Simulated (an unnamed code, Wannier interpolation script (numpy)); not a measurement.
## Strain and the Hall conductivities of MgCd

How sensitive is the Hall response of MgCd to the lattice?

Main program and level: unnamed code; PBE, plane waves, spinors with spin–orbit coupling; Wannier interpolation.

Report form: the programs' logs are mostly left out.

## Step 1: Starting point

Symmetry: P-6m2, No. 187, hexagonal system. Conventional cell: a = 3.168 Å, b = 3.168 Å, c = 4.933 Å, α = 90.00°, β = 90.00°, γ = 120.00°. Nearest to Mg lie 6 Cd at 3.07 Å and 6 Mg at 3.17 Å. Nearest to Cd lie 6 Mg at 3.07 Å and 6 Cd at 3.17 Å. Farther neighbours are not listed.

The cell is taken from the Materials Project. The cell comes from a database of computed structures and need not be a phase that has been made.

## Step 2: SCF on spinors, the unnamed code

Without spin–orbit coupling the spin Hall conductivity of a non-magnetic crystal vanishes, so the run uses two-component states. It also sets the energy scale for the windows of the Wannier step. A path through the zone is solved too, as a test for the model.

input.yaml reads:

```yaml
crystal:
  lattice:
    - [3.1683433361, 0.0, 0.0]
    - [-1.5841716681, 2.743865817, 0.0]
    - [0.0, 0.0, 4.93269306]
  atoms:
    - { symbol: Mg, position: [0.0, 0.0, 0.5] }
    - { symbol: Cd, position: [0.66666667, 0.33333333, 0.0] }
kpoints:
  mp_grid: { grid: [8, 8, 4] }
  band_path:
    path:
      - [0.0, 0.0, 0.0]
      - [0.5, 0.0, 0.0]
      - [0.3333333333, 0.3333333333, 0.0]
      - [0.0, 0.0, 0.0]
      - [0.0, 0.0, 0.5]
      - [0.5, 0.0, 0.5]
    npoints: 15
scf:
  occupations: { method: fermi_dirac, width: 0.05 }
  n_extra_bands: 14
  max_iter: 120
hamiltonian:
  xc: pbe
magnetization:
  noncollinear: true
  spin_orbit: true
output:
  write_bands: true
  eigenvalues: true
checkpoint:
  write: ck
```

Run with:

```
$ dft run input.yaml --threads 4 --pin off --max-ram 9216MiB --backend cpu --events-out ev --progress --plain --runs-dir out
```

Wall time 4.8 s (4 threads of Intel Xeon Platinum 8488C (Sapphire Rapids), shared host); peak memory 0.54 GiB; 18 s of CPU time.

Read from the output:

```
Fermi energy : 10.64 eV
```

The run, held to time reversal, converged; its Fermi energy lies at 10.64 eV on this program's zero.

## Step 3: The Wannier set

Hall sums need up to millions of k-points, far too many to solve directly. Wannier functions carry the Hamiltonian from a coarse mesh to any point. States in the frozen window are kept exactly on the mesh, and the wide outer window gives the s and p orbitals states to project on.

Trial orbitals: Mg 3s, Mg 3p, Cd 5s, Cd 5p and Cd 4d (26 spinor functions). The windows are counted from the Fermi energy of the run before: outer to 32.2 eV above it, frozen to 3.0 eV.

input.yaml, the sections that differ from step 2:

```yaml
kpoints:
  mp_grid: { grid: [8, 8, 4] }
checkpoint:
  read: ck
output:
  wannier:
    kmesh: [5, 5, 3]
    projections:
      - { species: Mg, l: s, shell: 3 }
      - { species: Mg, l: p, shell: 3 }
      - { species: Cd, l: s, shell: 5 }
      - { species: Cd, l: p, shell: 5 }
      - { species: Cd, l: d, shell: 4 }
    seedname: w
    disentanglement: { window: [0.81, 42.87], frozen_window: [0.81, 13.64] }
# crystal, scf, hamiltonian, magnetization: as in step 2
```

Run time: 12 s. Hardware: 4 threads; peak memory 0.67 GiB; 34 s of CPU time.

The run wrote the overlaps, projections and energies for the next step.

## Step 4: Sums over the zone

The spin Berry curvature peaks sharply where spin–orbit coupling splits states near the Fermi energy, so the sum is repeated on finer meshes, and a temperature smooths the occupation step.

A script picks the subspace from the projections, lowers the spread by a short descent, and takes spin and orbital operators from the orthonormalised projections. Pairs of states closer than 0.02 eV are damped in the spin and orbital sums (the key broadening serves the optics alone). Meshes are rounded to multiples of the Wannier mesh, and the results are averaged over the point group, which imposes its zeros and equalities. The tops of the windows are set anew from the energies on the Wannier mesh. The key l_leaves_out drops the listed p shells from the orbital operator. 

berry.in reads:

```
seed = w
model = projections
fermi_energy = 10.63910
temperature = 300
threads = 4
electrons = 14
meshes = 35 35 21  75 75 45  110 110 66
reduce_mesh = true
outer_window = 0.81 42.27
frozen_window = 0.81 13.64
subspace_iterations = 15
spread_steps = 150
start = atomic
l_leaves_out = 2 4  # p shells of the metals
broadening = 0.1
plane = -0.5 -0.5 -0.0  1 0 0  0 1 0
plane_points = 61
node_window = 0.2
node_mesh = 14
bands_file = bands.tsv
path = 0 0 0  0.5 -0 0  0.33333333 0.33333333 0  0 0 0  0 0 0.5  0.5 -0 0.5
check_window = 1.5
```

Run with:

```
$ python berry.py berry.in
```

Wall time 69 s (4 threads); peak memory 0.35 GiB.

The model misses the run's bands near the Fermi energy by more than 50 meV r.m.s. or 400 meV, so its sums are not taken as properties.

This step gave:

```
least singular value of the projections            : 0.1455
miss along the path near the Fermi energy, r.m.s.  : 0.1619 eV
miss along the path near the Fermi energy, largest : 0.5114 eV
```

## Step 5: Self-consistent run, the unnamed code

The cell is changed (volume strain +0.030, counted from the unstrained cell), and the chain is run anew.

The cell differs from the one that the last finished run ended in (a 3.168 → 3.200 Å, b 3.168 → 3.200 Å, c 4.933 → 4.982 Å).

input.yaml, the sections that differ from step 3:

```yaml
crystal:
  lattice:
    - [3.19971511, 0.0, 0.0]
    - [-1.59985756, 2.77103457, 0.0]
    - [0.0, 0.0, 4.98153478]
  atoms:
    - { symbol: Mg, position: [0.0, 0.0, 0.5] }
    - { symbol: Cd, position: [0.66666667, 0.33333333, 0.0] }
kpoints:
  mp_grid: { grid: [8, 8, 4] }
  band_path:
    path:
      - [0.0, 0.0, 0.0]
      - [0.4999999998, -8.0e-10, 0.0]
      - [0.3333333332, 0.3333333327, 0.0]
      - [0.0, 0.0, 0.0]
      - [0.0, 0.0, 0.5]
      - [0.4999999998, -8.0e-10, 0.5]
    npoints: 15
output:
  write_bands: true
  eigenvalues: true
checkpoint:
  write: ck
# scf, hamiltonian, magnetization: as in step 3
```

Run with:

```
$ dft run input.yaml --threads 4 --pin off --max-ram 9216MiB --backend cpu --events-out ev --progress --plain --runs-dir out
```

It took 4.8 s on 4 threads; peak memory 0.54 GiB.

This step gave:

| Quantity | Value |
| --- | --- |
| Fermi energy | 10.20 eV |

The run, held to time reversal, converged; its Fermi energy lies at 10.20 eV on this program's zero.

## Step 6: Wannier functions

The Wannier step is made anew for this run.

Trial orbitals: Mg 3s, Mg 3p, Cd 5s, Cd 5p and Cd 4d (26 spinor functions). The windows are counted from the Fermi energy of the run before: outer to 31.6 eV above it, frozen to 3.0 eV.

input.yaml, the sections that differ from step 5:

```yaml
kpoints:
  mp_grid: { grid: [8, 8, 4] }
checkpoint:
  read: ck
output:
  wannier:
    kmesh: [5, 5, 3]
    projections:
      - { species: Mg, l: s, shell: 3 }
      - { species: Mg, l: p, shell: 3 }
      - { species: Cd, l: s, shell: 5 }
      - { species: Cd, l: p, shell: 5 }
      - { species: Cd, l: d, shell: 4 }
    seedname: w
    disentanglement: { window: [0.5, 41.81], frozen_window: [0.5, 13.2] }
# crystal, scf, hamiltonian, magnetization: as in step 5
```

The job ended after 10 s (4 threads; peak memory 0.69 GiB; 29 s of CPU time).

The run wrote the overlaps, projections and energies for the next step.

## Step 7: Interpolation on dense meshes

The script again builds its own model from the overlaps and sums it.

berry.in reads:

```
seed = w
model = projections
fermi_energy = 10.20453
temperature = 300
threads = 4
electrons = 14
meshes = 35 35 21  75 75 45  110 110 66
reduce_mesh = true
outer_window = 0.5 41.27
frozen_window = 0.5 13.20
subspace_iterations = 15
spread_steps = 150
start = atomic
broadening = 0.1
plane = -0.5 -0.0 -0.5  1 0 0  0 0 1
plane_points = 61
node_window = 0.2
node_mesh = 14
bands_file = bands.tsv
path = 0 0 0  0.5 -8e-10 0  0.33333333 0.33333333 0  0 0 0  0 0 0.5  0.5 -8e-10 0.5
check_window = 1.5
```

Run with:

```
$ python berry.py berry.in
```

Wall time 67 s (4 threads); peak memory 0.35 GiB.

The model misses the run's bands near the Fermi energy by more than 50 meV r.m.s. or 400 meV, so its sums are not taken as properties.

This step gave:

| Item | Value |
| --- | --- |
| least singular value of the projections | 0.1510 |
| miss along the path near the Fermi energy, r.m.s. | 0.1516 eV |
| miss along the path near the Fermi energy, largest | 0.4884 eV |

## Step 8: Self-consistent run, the unnamed code

The cell is changed (axial strain +0.080, counted from the unstrained cell), and the chain is run anew.

The cell differs from the one that the last finished run ended in (a 3.200 → 3.049 Å, b 3.200 → 3.049 Å, c 4.982 → 5.327 Å).

input.yaml, the sections that differ from step 6:

```yaml
crystal:
  lattice:
    - [3.0487398, 0.0, 0.0]
    - [-1.5243699, 2.64028611, 0.0]
    - [0.0, 0.0, 5.3273085]
  atoms:
    - { symbol: Mg, position: [0.0, 0.0, 0.5] }
    - { symbol: Cd, position: [0.66666667, 0.33333333, 0.0] }
kpoints:
  mp_grid: { grid: [8, 8, 4] }
  band_path:
    path:
      - [0.0, 0.0, 0.0]
      - [0.5000000004, -6.0e-10, 0.0]
      - [0.3333333336, 0.3333333324, 0.0]
      - [0.0, 0.0, 0.0]
      - [0.0, 0.0, 0.5]
      - [0.5000000004, -6.0e-10, 0.5]
    npoints: 15
output:
  write_bands: true
  eigenvalues: true
checkpoint:
  write: ck
# scf, hamiltonian, magnetization: as in step 6
```

Run with:

```
$ dft run input.yaml --threads 4 --pin off --max-ram 9216MiB --backend cpu --events-out ev --progress --plain --runs-dir out
```

Wall time 5.2 s (4 threads); peak memory 0.53 GiB.

Read from the output:

| Property | Result |
| --- | --- |
| Fermi energy | 10.56 eV |

The run, held to time reversal, converged; its Fermi energy lies at 10.56 eV on this program's zero.

## Step 9: Wannier functions

Trial orbitals: Mg 3s, Mg 3p, Cd 5s, Cd 5p and Cd 4d (26 spinor functions). The windows are counted from the Fermi energy of the run before: outer to 32.2 eV above it, frozen to 3.0 eV.

input.yaml, the sections that differ from step 8:

```yaml
kpoints:
  mp_grid: { grid: [8, 8, 4] }
checkpoint:
  read: ck
output:
  wannier:
    kmesh: [5, 5, 3]
    projections:
      - { species: Mg, l: s, shell: 3 }
      - { species: Mg, l: p, shell: 3 }
      - { species: Cd, l: s, shell: 5 }
      - { species: Cd, l: p, shell: 5 }
      - { species: Cd, l: d, shell: 4 }
    seedname: w
    disentanglement: { window: [0.6, 42.8], frozen_window: [0.6, 13.56] }
# crystal, scf, hamiltonian, magnetization: as in step 8
```

Wall time 10 s (4 threads); peak memory 0.67 GiB; 31 s of CPU time.

The run wrote the overlaps, projections and energies for the next step.

## Step 10: Interpolation on dense meshes

berry.in reads:

```
seed = w
model = projections
fermi_energy = 10.56343
temperature = 300
threads = 4
electrons = 14
meshes = 35 35 21  75 75 45  110 110 66
reduce_mesh = true
outer_window = 0.6 39.30
frozen_window = 0.6 13.56
subspace_iterations = 15
spread_steps = 150
start = atomic
l_leaves_out = 2 4  # p shells of the metals
broadening = 0.2
plane = -0.5 -0.0 -0.5  1 0 0  0 0 1
plane_points = 61
node_window = 0.2
node_mesh = 14
bands_file = bands.tsv
path = 0 0 0  0.5 -6e-10 0  0.33333333 0.33333333 0  0 0 0  0 0 0.5  0.5 -6e-10 0.5
check_window = 1.5
```

Run with:

```
$ python berry.py berry.in
```

It took 50 s on 4 threads; peak memory 0.35 GiB.

The model misses the run's bands near the Fermi energy by more than 50 meV r.m.s. or 400 meV, so its sums are not taken as properties.

Numbers from this step:

| Property | Result |
| --- | --- |
| least singular value of the projections | 0.1419 |
| miss along the path near the Fermi energy, r.m.s. | 0.1083 eV |
| miss along the path near the Fermi energy, largest | 0.2588 eV |

## Step 11: What came out

```
comparison : none obtained
```

Fewer than two runs gave values that stand (unstrained: the model missed its limits, volume strain +0.030: the model missed its limits and axial strain +0.080: the model missed its limits), so the series gives no comparison.

[Logs and program files are shortened in this print: banners, set-up blocks, solver, clock and traceback lines can be left out without a mark of their own.]

[Logs are printed without paths, hosts, clocks, repeated set-up lines and the standing remarks that a program may print on its own settings, such as how far it seeks lower states.]

[Hosts, paths, dates, database ids (printed as entryN), source tags and the programs' standing remarks are cut or masked in the printed files.]

[Where a cell is said to come from a database of computed structures, the database is the Materials Project.]

[Lattice constants of own cells that a recipe calls measured were typed without a cited source.]
